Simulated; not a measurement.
## Charge state 0 of H_i (antibonding, by N) in Be3N2 (P6_3/mmc)

How does the lattice of Be3N2 (P6_3/mmc) respond to H_i (antibonding, by N) at charge 0, and which states lie at the filling edge? The model is a cell of 120 host atoms with 1 H put in.

Calculated with an electronic-structure code; plane-wave PAW DFT, PBEsol and r2SCAN; relaxation and single points of a defect supercell.

## (1) Starting point

The cell holds 121 atoms: 72 Be, 48 N and 1 H. Its edges and angles: a = 9.829 Å, b = 9.829 Å, c = 9.710 Å, α = 90.0°, β = 90.0°, γ = 120.0°. It derives from Be3N2 (space group P6_3/mmc). Nearest the centre at fractional (0.500, 0.771, 0.750): H121 at 0.00 Å, N118 at 1.03 Å, Be107 at 1.43 Å, Be48 at 1.43 Å, Be97 at 1.96 Å, Be94 at 1.96 Å, N60 at 2.01 Å, N89 at 2.01 Å.

The host's dielectric constants go in as inputs: (4.54, 4.54, 5.47) for the electrons alone, (11.71, 11.71, 32.82) with the ions, from a response run on this crystal (DFPT, PBEsol) at that run's own cell.

The cell's shortest repeat is 9.7 Å.

Spin is on, and the cell's moment is fixed at 1 μB.

## (2) Relaxing the atoms, PBEsol

Each atom starts 0.05 Å or so off its site in a random direction: a symmetric start keeps its symmetry, and would miss off-centre moves and Jahn–Teller distortions. Forces are taken at one point at (¼, ¼, ¼). The electron count is odd, so at least one spin is unpaired; this run locks the moment at 1 μB.

File q0_M1.relax/input.yaml:

```yaml
crystal:
  lattice:
    - [4.25594168, 2.45716908, 0.0]
    - [-4.25594168, 2.45716908, 0.0]
    - [0.0, 0.0, 9.71005664]
  atoms:
    - { symbol: Be, position: [0.0, 0.66666667, 0.07824696] }
    - { symbol: Be, position: [0.33333333, 0.33333333, 0.07824696] }
    - { symbol: Be, position: [0.66666667, 0.0, 0.07824696] }
    - { symbol: Be, position: [0.0, 0.33333333, 0.57824696] }
    - { symbol: Be, position: [0.33333333, 0.0, 0.57824696] }
    - { symbol: Be, position: [0.66666667, 0.66666667, 0.57824696] }
    - { symbol: Be, position: [0.0, 0.33333333, 0.92175304] }
    - { symbol: Be, position: [0.33333333, 0.0, 0.92175304] }
    - { symbol: Be, position: [0.66666667, 0.66666667, 0.92175304] }
    - { symbol: Be, position: [0.0, 0.66666667, 0.42175304] }
    - { symbol: Be, position: [0.33333333, 0.33333333, 0.42175304] }
    - { symbol: Be, position: [0.66666667, 0.0, 0.42175304] }
    - { symbol: Be, position: [0.0, 0.0, 0.25] }
    - { symbol: Be, position: [0.33333333, 0.66666667, 0.25] }
    - { symbol: Be, position: [0.66666667, 0.33333333, 0.25] }
    - { symbol: Be, position: [0.0, 0.0, 0.75] }
    - { symbol: Be, position: [0.33333333, 0.66666667, 0.75] }
    - { symbol: Be, position: [0.66666667, 0.33333333, 0.75] }
    - { symbol: "N", position: [0.0, 0.0, 0.0] }
    - { symbol: "N", position: [0.33333333, 0.66666667, 0.0] }
    - { symbol: "N", position: [0.66666667, 0.33333333, 0.0] }
    - { symbol: "N", position: [0.0, 0.0, 0.5] }
    - { symbol: "N", position: [0.33333333, 0.66666667, 0.5] }
    - { symbol: "N", position: [0.66666667, 0.33333333, 0.5] }
    - { symbol: "N", position: [0.0, 0.66666667, 0.25] }
    - { symbol: "N", position: [0.33333333, 0.33333333, 0.25] }
    - { symbol: "N", position: [0.66666667, 0.0, 0.25] }
    - { symbol: "N", position: [0.0, 0.33333333, 0.75] }
    - { symbol: "N", position: [0.33333333, 0.0, 0.75] }
    - { symbol: "N", position: [0.66666667, 0.66666667, 0.75] }
  supercell: [2, 2, 1]
  defects: [{ interstitial: { symbol: H, position: [0.5, 0.7713, 0.75] } }]
basis:
  ecutwfc: 420
  xc_grid: 2
hamiltonian:
  xc: pbesol
kpoints:
  mp_grid: { grid: [1, 1, 1], shift: [0.25, 0.25, 0.25] }
magnetization:
  spin_polarized: true
  initial_magnetization: 1
  spin_locking: { lock_magnetization: hard }
scf:
  occupations: { method: fixed }
  max_iter: 100
output:
  forces: true
  charged_corrections:
    epsilon: [4.54, 4.54, 5.47]
    static_epsilon: [11.71, 11.71, 32.82]
relax:
  f_tol: 0.02
  max_steps: 80
  random_displacement: { amplitude: 0.05, seed: 8479 }
checkpoint:
  write: "../q0_M1.relax.run"
  compress: false
  write_wavefunctions: true
  write_every: 100000
```

The run is started by

```console
dft run input.yaml --threads 4 --pin off --max-ram 7536MiB --backend cpu --events-out ev --progress --plain --runs-dir out
```

Numbers of over 12 decimals in the logs are rounded to 6 here.

Log:

```text
[... repeated set-up lines and file paths are left out, and long positions are rounded to six places ...]
Engine: dft, aarch64-unknown-linux-gnu
Pseudopotentials: kind: paw
Pseudopotential: Be, paw, valence charge 2, recommended cutoff 420 eV (normal), Be.paw
Pseudopotential: N, paw, valence charge 5, recommended cutoff 420 eV (normal), N.paw
Pseudopotential: H, paw, valence charge 1, recommended cutoff 420 eV (normal), H.paw
Functional definition: PBEsol
  exchange = pbesol_x
  correlation = pbesol_c
Crystal: 121 atoms, lattice volume = 812.349 Å³
Basis set: ecut = 420 eV, 15933 PW (Γ), exchange–correlation on 144×144×144 points (8 copies of the dense FFT grid, shifted against one another)
Bands: 314, of which v1, the nominal top of the filled ones, is band 193 counted from 1 (192 counted from 0)
Symmetry: 1 space group operations
k-points: 1
Non-local potential: Be, projectors of the file, l = 0: 2, l = 1: 2, l = 2: 1
Non-local potential: N, projectors of the file, l = 0: 2, l = 1: 2, l = 2: 1
Non-local potential: H, projectors of the file, l = 0: 2, l = 1: 1
PAW form: soft (Blöchl's): semilocal exchange-correlation on the pseudo side does not see the compensation charge
PAW frozen core: Be, regenerated for the run's functional, and the local potential with it (the file was generated under x = pbe(κ = 0.804, μ = 0.219515), c = pbe(β = 0.066725))
PAW frozen core: N, regenerated for the run's functional, and the local potential with it (the file was generated under x = pbe(κ = 0.804, μ = 0.219515), c = pbe(β = 0.066725))
PAW one-centre angular grid: Be, 110 points (default); XC on 64 Gauss nodes
PAW one-centre angular grid: N, 110 points (default); XC on 64 Gauss nodes
PAW one-centre angular grid: H, 110 points (default); XC on 64 Gauss nodes
Initial density: superposition of atomic densities (chi_scale 0.1, normalization cell, long waves kept (reshape's long-wave potential 0.05 eV rms))
Starting moments: Σ|m| = 1 μB on 121 of 121 sites
Initial wavefunctions: pseudopotential atomic-orbital guess
Functional: x = pbesol(κ = 0.804, μ = 0.123457), c = pbesol(β = 0.046)
SCF iter   1: F=—  HF=-24855.473821 eV  |F-HF|=—  |Δ(HF+E_count)|=         —  Δρ=5.95e-2 (↑5.87e-2 ↓5.95e-2)  dr2=1.31e2  dr2_m=7.04e-3  M=1.000 μB ∫|m|=1.000 μB  β_m=0.30  ethr=3.10e-3  ⟨swp⟩=6.0  Hψ=2336  notcnv=0  defer=236
preconditioner: auto → Resta (q_TF=auto, 2.409 Å⁻¹)  ε∞=3.4  [insulator: Δε(μ)=0.083 eV  Ē_g=16.430 eV  n_scr=198 (ndim 8)  ℏωp=25.6 eV  f_vac=0.000  ε∞_Penn≈3.4]
spin=Collinear: Resta preconditioning applied to the charge; magnetization (m = ρ↑ − ρ↓) channel mixes plain (no charge-response kernel on spin).
SCF iter   2: F=—  HF=-24824.818689 eV  |F-HF|=—  |Δ(HF+E_count)|=    3.07e1  Δρ=3.10e-2 (↑3.03e-2 ↓3.10e-2)  dr2=3.56e1  dr2_m=5.51e-3  M=1.000 μB ∫|m|=1.006 μB  β_m=0.45  ethr=3.10e-3  ⟨swp⟩=2.0  Hψ=1047  notcnv=0  defer=234
SCF iter   3: F=—  HF=-24815.341411 eV  |F-HF|=—  |Δ(HF+E_count)|=    9.48e0  Δρ=1.22e-2 (↑1.22e-2 ↓1.22e-2)  dr2=3.00e0  dr2_m=1.87e-3  M=1.000 μB ∫|m|=1.055 μB  β_m=0.71  ethr=3.10e-3  ⟨swp⟩=2.0  Hψ=917  notcnv=0  defer=234
SCF iter   4: F=—  HF=-24814.862848 eV  |F-HF|=—  |Δ(HF+E_count)|=   4.79e-1  Δρ=1.37e-3 (↑1.37e-3 ↓1.35e-3)  dr2=6.10e-2  dr2_m=1.12e-4  M=1.000 μB ∫|m|=1.107 μB  β_m=0.71  ethr=7.80e-4  ⟨swp⟩=2.0  Hψ=648  notcnv=0  defer=239
SCF iter   5: F=—  HF=-24814.864884 eV  |F-HF|=—  |Δ(HF+E_count)|=   2.04e-3  Δρ=5.91e-4 (↑5.59e-4 ↓5.91e-4)  dr2=8.95e-3  dr2_m=3.43e-5  M=1.000 μB ∫|m|=1.112 μB  β_m=0.73  ethr=1.58e-5  ⟨swp⟩=3.0  Hψ=797  notcnv=0  defer=239
SCF iter   6: F=—  HF=-24814.865533 eV  |F-HF|=—  |Δ(HF+E_count)|=   6.49e-4  Δρ=1.91e-4 (↑1.91e-4 ↓1.78e-4)  dr2=6.85e-4  dr2_m=4.50e-6  M=1.000 μB ∫|m|=1.116 μB  β_m=0.82  ethr=2.32e-6  ⟨swp⟩=2.0  Hψ=893  notcnv=0  defer=239
SCF iter   7: F=—  HF=-24814.865768 eV  |F-HF|=—  |Δ(HF+E_count)|=   2.35e-4  Δρ=4.58e-5 (↑4.58e-5 ↓4.51e-5)  dr2=6.68e-5  dr2_m=2.46e-7  M=1.000 μB ∫|m|=1.116 μB  β_m=0.77  ethr=1.78e-7  ⟨swp⟩=2.0  Hψ=739  notcnv=0  defer=239
SCF iter   8: F=—  HF=-24814.865761 eV  |F-HF|=—  |Δ(HF+E_count)|=   6.85e-6  Δρ=1.85e-5 (↑1.85e-5 ↓1.75e-5)  dr2=9.49e-6  dr2_m=4.83e-8  M=1.000 μB ∫|m|=1.117 μB  β_m=0.74  ethr=2.60e-9  ⟨swp⟩=4.5  Hψ=1639  notcnv=0
SCF iter   9: F=-24814.865760 eV  HF=-24814.865760 eV  |F-HF|=7.66e-8  |Δ(HF+E_count)|=   1.17e-6  Δρ=4.77e-6 (↑4.77e-6 ↓4.15e-6)  dr2=4.79e-7  dr2_m=5.38e-9  M=1.000 μB ∫|m|=1.117 μB  ethr=2.46e-9  ⟨swp⟩=3.0  Hψ=1310  notcnv=0
SCF 1 converged in 9 iterations: F = -24814.865760 eV  dr2 = 4.79e-7
  greatest PAW one-centre occupation: 0.800 electrons in one spin orbital (limit 2), on the N atom at site 117 (counted from 0), in its partial waves of l = 0
relax step   1: F+E_penalty+E_count = -24814.86576017 eV  Δ(F+E_penalty+E_count) = +0.000e0 eV  max|allowed force component| = 3.946e0 eV/Å  Δτ_max = 0.0000 Å  (9 SCF iters, dr2 threshold 1.00e-5 eV, accepted)
[... the SCF cycles and remarks between the steps are left out from here to the last step ...]
relax step   2: F+E_penalty+E_count = -24817.15293010 eV  Δ(F+E_penalty+E_count) = -2.287e0 eV  max|allowed force component| = 2.366e0 eV/Å  Δτ_max = 0.0811 Å  (5 SCF iters, dr2 threshold 1.00e-4 eV, accepted)
relax step   3: F+E_penalty+E_count = -24818.20821565 eV  Δ(F+E_penalty+E_count) = -1.055e0 eV  max|allowed force component| = 2.798e-1 eV/Å  Δτ_max = 0.2000 Å  (6 SCF iters, dr2 threshold 1.00e-4 eV, accepted)
relax step   4: F+E_penalty+E_count = -24818.33074809 eV  Δ(F+E_penalty+E_count) = -1.225e-1 eV  max|allowed force component| = 2.596e-1 eV/Å  Δτ_max = 0.2000 Å  (7 SCF iters, dr2 threshold 4.89e-6 eV, accepted)
relax step   5: F+E_penalty+E_count = -24818.39515455 eV  Δ(F+E_penalty+E_count) = -6.441e-2 eV  max|allowed force component| = 9.584e-2 eV/Å  Δτ_max = 0.0863 Å  (6 SCF iters, dr2 threshold 4.21e-6 eV, accepted)
relax step   6: F+E_penalty+E_count = -24818.40222071 eV  Δ(F+E_penalty+E_count) = -7.066e-3 eV  max|allowed force component| = 1.165e-1 eV/Å  Δτ_max = 0.0174 Å  (6 SCF iters, dr2 threshold 1.25e-6 eV, accepted)
relax step   7: F+E_penalty+E_count = -24818.40435307 eV  Δ(F+E_penalty+E_count) = -2.132e-3 eV  max|allowed force component| = 8.127e-2 eV/Å  Δτ_max = 0.0360 Å  (5 SCF iters, dr2 threshold 1.85e-6 eV, accepted)
relax step   8: F+E_penalty+E_count = -24818.40911868 eV  Δ(F+E_penalty+E_count) = -4.766e-3 eV  max|allowed force component| = 8.826e-2 eV/Å  Δτ_max = 0.0252 Å  (6 SCF iters, dr2 threshold 3.21e-6 eV, accepted)
relax step   9: F+E_penalty+E_count = -24818.41714865 eV  Δ(F+E_penalty+E_count) = -8.030e-3 eV  max|allowed force component| = 2.015e-1 eV/Å  Δτ_max = 0.0622 Å  (7 SCF iters, dr2 threshold 3.79e-6 eV, accepted)
relax step  10: F+E_penalty+E_count = -24818.44852047 eV  Δ(F+E_penalty+E_count) = -3.137e-2 eV  max|allowed force component| = 9.076e-1 eV/Å  Δτ_max = 0.1957 Å  (6 SCF iters, dr2 threshold 4.06e-5 eV, accepted)
relax step  11: F+E_penalty+E_count = -24818.50364435 eV  Δ(F+E_penalty+E_count) = -5.512e-2 eV  max|allowed force component| = 8.333e-1 eV/Å  Δτ_max = 0.0692 Å  (5 SCF iters, dr2 threshold 1.00e-4 eV, accepted)
relax step  12: F+E_penalty+E_count = -24818.50731467 eV  Δ(F+E_penalty+E_count) = -3.670e-3 eV  max|allowed force component| = 1.057e0 eV/Å  Δτ_max = 0.1956 Å  (5 SCF iters, dr2 threshold 1.00e-4 eV, accepted)
relax step  13: F+E_penalty+E_count = -24818.72392741 eV  Δ(F+E_penalty+E_count) = -2.166e-1 eV  max|allowed force component| = 6.478e-1 eV/Å  Δτ_max = 0.1942 Å  (6 SCF iters, dr2 threshold 1.00e-4 eV, accepted)
relax step  14: F+E_penalty+E_count = -24818.93258094 eV  Δ(F+E_penalty+E_count) = -2.087e-1 eV  max|allowed force component| = 3.409e-1 eV/Å  Δτ_max = 0.2000 Å  (5 SCF iters, dr2 threshold 1.00e-4 eV, accepted)
relax step  15: F+E_penalty+E_count = -24819.06827713 eV  Δ(F+E_penalty+E_count) = -1.357e-1 eV  max|allowed force component| = 3.453e-1 eV/Å  Δτ_max = 0.2000 Å  (6 SCF iters, dr2 threshold 3.22e-5 eV, accepted)
relax step  16: F+E_penalty+E_count = -24819.12552960 eV  Δ(F+E_penalty+E_count) = -5.725e-2 eV  max|allowed force component| = 7.593e-2 eV/Å  Δτ_max = 0.1749 Å  (5 SCF iters, dr2 threshold 3.30e-5 eV, accepted)
relax step  17: F+E_penalty+E_count = -24819.12999978 eV  Δ(F+E_penalty+E_count) = -4.470e-3 eV  max|allowed force component| = 2.658e-2 eV/Å  Δτ_max = 0.0276 Å  (7 SCF iters, accepted)
SCF iter   1: F=—  HF=-24819.130555 eV  |F-HF|=—  |Δ(HF+E_count)|=         —  Δρ=1.25e-4 (↑1.25e-4 ↓1.08e-4)  dr2=4.17e-4  dr2_m=2.10e-5  M=1.000 μB ∫|m|=1.054 μB  β_m=0.30  ethr=1.18e-6  ⟨swp⟩=5.0  Hψ=1166  notcnv=0  defer=239
SCF iter   2: F=—  HF=-24819.130504 eV  |F-HF|=—  |Δ(HF+E_count)|=   5.13e-5  Δρ=8.78e-5 (↑8.78e-5 ↓7.21e-5)  dr2=1.77e-4  dr2_m=1.13e-5  M=1.000 μB ∫|m|=1.054 μB  β_m=0.57  ethr=1.08e-7  ⟨swp⟩=1.0  Hψ=644  notcnv=0  defer=239
SCF iter   3: F=—  HF=-24819.130459 eV  |F-HF|=—  |Δ(HF+E_count)|=   4.46e-5  Δρ=1.97e-5 (↑1.97e-5 ↓1.68e-5)  dr2=8.58e-6  dr2_m=4.79e-7  M=1.000 μB ∫|m|=1.054 μB  β_m=0.60  ethr=4.61e-8  ⟨swp⟩=2.0  Hψ=688  notcnv=0  defer=230
SCF iter   4: F=—  HF=-24819.130388 eV  |F-HF|=—  |Δ(HF+E_count)|=   7.10e-5  Δρ=4.27e-6 (↑4.27e-6 ↓3.82e-6)  dr2=4.26e-7  dr2_m=1.03e-8  M=1.000 μB ∫|m|=1.054 μB  β_m=0.74  ethr=2.23e-9  ⟨swp⟩=2.0  Hψ=686  notcnv=0  defer=230
SCF iter   5: F=-24819.130388 eV  HF=-24819.130388 eV  |F-HF|=2.67e-9  |Δ(HF+E_count)|=   6.75e-8  Δρ=7.86e-7 (↑7.84e-7 ↓7.86e-7)  dr2=1.17e-8  dr2_m=5.42e-10  M=1.000 μB ∫|m|=1.054 μB  ethr=2.60e-11  ⟨swp⟩=3.5  Hψ=1407  notcnv=0
SCF 18 converged in 5 iterations: F = -24819.130388 eV  dr2 = 1.17e-8
relax step  18: F+E_penalty+E_count = -24819.13038809 eV  Δ(F+E_penalty+E_count) = -3.883e-4 eV  max|allowed force component| = 2.979e-3 eV/Å  Δτ_max = 0.0062 Å  (5 SCF iters, accepted)
NSCF: frozen V_eff on 1 k-points
the band table was solved once a step of the walk had ended and its energy, with any forces and stress, was formed, with the checks that follow a solve (3227 applications of the Hamiltonian). They found nothing against the state; [...]
SCF converged after 5 iterations
Magnetization: 1.0000 μB (193.0000 up, 192.0000 down)
Absolute magnetization: 1.0559 μB (∫|ρ↑−ρ↓|, with the PAW one-centre terms)
Spin contamination: 0.0017 ħ² per cell (⟨S²⟩ above its minimum at these occupations)
Per-site moments (μB) at R_I (Å): [(0.00039933, 0.687596), (0.000102533, 0.687613), (0.00119987, 0.687800), [... 118 left out ...]
Free energy (F): -24819.130388 eV
Harris-Foulkes:  -24819.130388 eV  (|F-HF|=2.67e-9)
Internal energy: -24819.130388 eV  (E = F + TS)
E sigma→0 (E₀):  -24819.130388 eV
Fermi energy:    9.010401 (↑ 9.010401, ↓ 7.715180) eV
--- Per-component energies (eV) ---
  E_band       = 685.861785
  E_kinetic    = 7990.331446
  E_local      = -9699.512250  (includes V_loc(G=0)·N_el)
  E_nonlocal   = 2522.070934
  E_hartree    = 3082.335428
  E_xc         = -4347.557127
  E_vxc        = -5249.294365  (∫ρ·V_xc dr)
  E_paw        = -10021.535431  (= ΣΔE_a)
  E_vpaw       = -1042.407655  (= ΣTr[D̂ρ^β])
  E_aug_tail   = 0.003530  (compensation charges beyond the density's cutoff)
  E_ewald      = -14347.301918
  E_core_change = 2.034999  (= ΣΔE_core)
  E_smearing   = -0.000000  (= −TS)
  E_closure    = -0.000000  (closes the sum)
  Σ components = -24819.130388   (vs F -24819.130388, Δ=0.00e0)
--- Forces (eV/Å), atoms counted from 1 ---
  atom   1  Be     0.00024353    -0.00008299     0.00081513
  atom   2  Be    -0.00012635     0.00013510     0.00007113
  [... 33 atoms left out ...]
  atom  36  Be    -0.00016704     0.00026792    -0.00014146
  [... 11 atoms left out ...]
  atom  48  Be     0.00057414     0.00054799     0.00060857
  [... 11 atoms left out ...]
  atom  60  N      0.00051417    -0.00049244     0.00248644
  [... 15 atoms left out ...]
  atom  76  Be     0.00098354    -0.00061627     0.00056362
  [... 12 atoms left out ...]
  atom  89  N      0.00060593     0.00003009     0.00183617
  [... 4 atoms left out ...]
  atom  94  Be     0.00020984     0.00003424    -0.00005255
  [... 2 atoms left out ...]
  atom  97  Be    -0.00178781     0.00066407    -0.00041962
  [... 9 atoms left out ...]
  atom 107  Be    -0.00018068    -0.00073375     0.00075149
  [... 10 atoms left out ...]
  atom 118  N     -0.00155762     0.00097738     0.00228325
  [... 2 atoms left out ...]
  atom 121  H     -0.00085806     0.00051252     0.00297832
  max |Σ_I F_I| component: 4.19e-5 eV/Å
--- Band table (eV) ---
  k-point 0 ↑: bands = ["-8.2011", "-7.9330", "-7.8915", "-7.8534", [... 306 left out ...] "19.5129", "19.5483", "19.6537", "19.6859"]
  k-point 0 ↓: bands = ["-8.1813", "-7.9038", "-7.8863", "-7.8400", [... 306 left out ...] "19.5248", "19.5583", "19.6733", "19.6934"]
--- Relaxed structure (18 steps of the walk, 18 accepted, 0 SCFs on fresh bases) ---
  F+E_penalty+E_count = -24819.13038809 eV   max|allowed force component| = 2.979e-3 eV/Å
  atoms:
    - { symbol: Be, position: [-0.000801, 0.332177, 0.077209] }
    - { symbol: Be, position: [0.166669, 0.166194, 0.077965] }
    [... 33 atoms left out ...]
    - { symbol: Be, position: [0.329551, 0.832859, 0.575294] }
    [... 11 atoms left out ...]
    - { symbol: Be, position: [0.332117, 0.665029, 0.733936] }
    [... 11 atoms left out ...]
    - { symbol: N, position: [0.331535, 0.832794, 0.746388] }
    [... 15 atoms left out ...]
    - { symbol: Be, position: [0.499921, 0.000612, 0.734214] }
    [... 12 atoms left out ...]
    - { symbol: N, position: [0.668291, 0.001208, 0.746349] }
    [... 4 atoms left out ...]
    - { symbol: Be, position: [0.499909, 0.662400, 0.575281] }
    [... 2 atoms left out ...]
    - { symbol: Be, position: [0.499887, 0.671286, 0.920164] }
    [... 9 atoms left out ...]
    - { symbol: Be, position: [0.667694, 0.832832, 0.734029] }
    [... 10 atoms left out ...]
    - { symbol: N, position: [0.499876, 0.664425, 0.746374] }
    [... 2 atoms left out ...]
    - { symbol: H, position: [0.499974, 0.832812, 0.858921] }
```

Run time: 7.5 min. Hardware: 4 threads of Arm Neoverse V1, shared host; peak memory 3 GiB.

Step by step:

```csv
step,energy less that of the first step (eV),largest force component (eV/Å)
1,0.0000,3.9459
2,-2.2872,2.3664
3,-3.3425,0.2798
4,-3.4650,0.2596
5,-3.5294,0.0958
6,-3.5365,0.1165
7,-3.5386,0.0813
8,-3.5434,0.0883
9,-3.5514,0.2015
10,-3.5828,0.9076
11,-3.6379,0.8333
12,-3.6416,1.0569
13,-3.8582,0.6478
14,-4.0668,0.3409
15,-4.2025,0.3453
16,-4.2598,0.0759
17,-4.2642,0.0266
18,-4.2646,0.0030
```

The atoms that moved most (Å, from the sites as typed, ahead of the random displacement):

```
 atom      dx      dy      dz  length
 H121  -0.523   0.302   1.057   1.217
 Be48   0.004  -0.014  -0.157   0.158
Be107   0.014   0.002  -0.156   0.157
 Be76  -0.005   0.003  -0.154   0.154
 Be45   0.004  -0.006  -0.101   0.102
Be104   0.008   0.000  -0.098   0.099
 Be73   0.001   0.000  -0.096   0.096
  N51   0.004  -0.028   0.078   0.083
```

The largest force component ends at 0.0030 eV/Å, within the tolerance of 0.02 eV/Å. The energy fell by 4.26 eV, counted from the randomly displaced start.

Neighbours of H121 at the end:

| atom | distance (Å) |
| --- | --- |
| Be97 | 1.695 |
| Be39 | 1.696 |
| Be68 | 1.697 |
| N118 | 1.983 |
| N89 | 1.983 |
| N60 | 1.984 |
| Be76 | 2.046 |
| Be107 | 2.046 |
| Be48 | 2.048 |

(Continued in part 2 of 2.)

[Logs are printed without paths, hosts, clocks, repeated set-up lines and the standing remarks that a program may print on its own settings, such as how far it seeks lower states.]

[Hosts, paths, dates, database ids (printed as entryN), source tags and the programs' standing remarks are cut or masked in the printed files.]

[A defect's name tells the site on which it was built; relaxed atoms can leave that site.]

[For some hosts the program warned that the k-mesh of the response run may be too coarse for force constants and the static dielectric constant; such warnings are not shown here.]
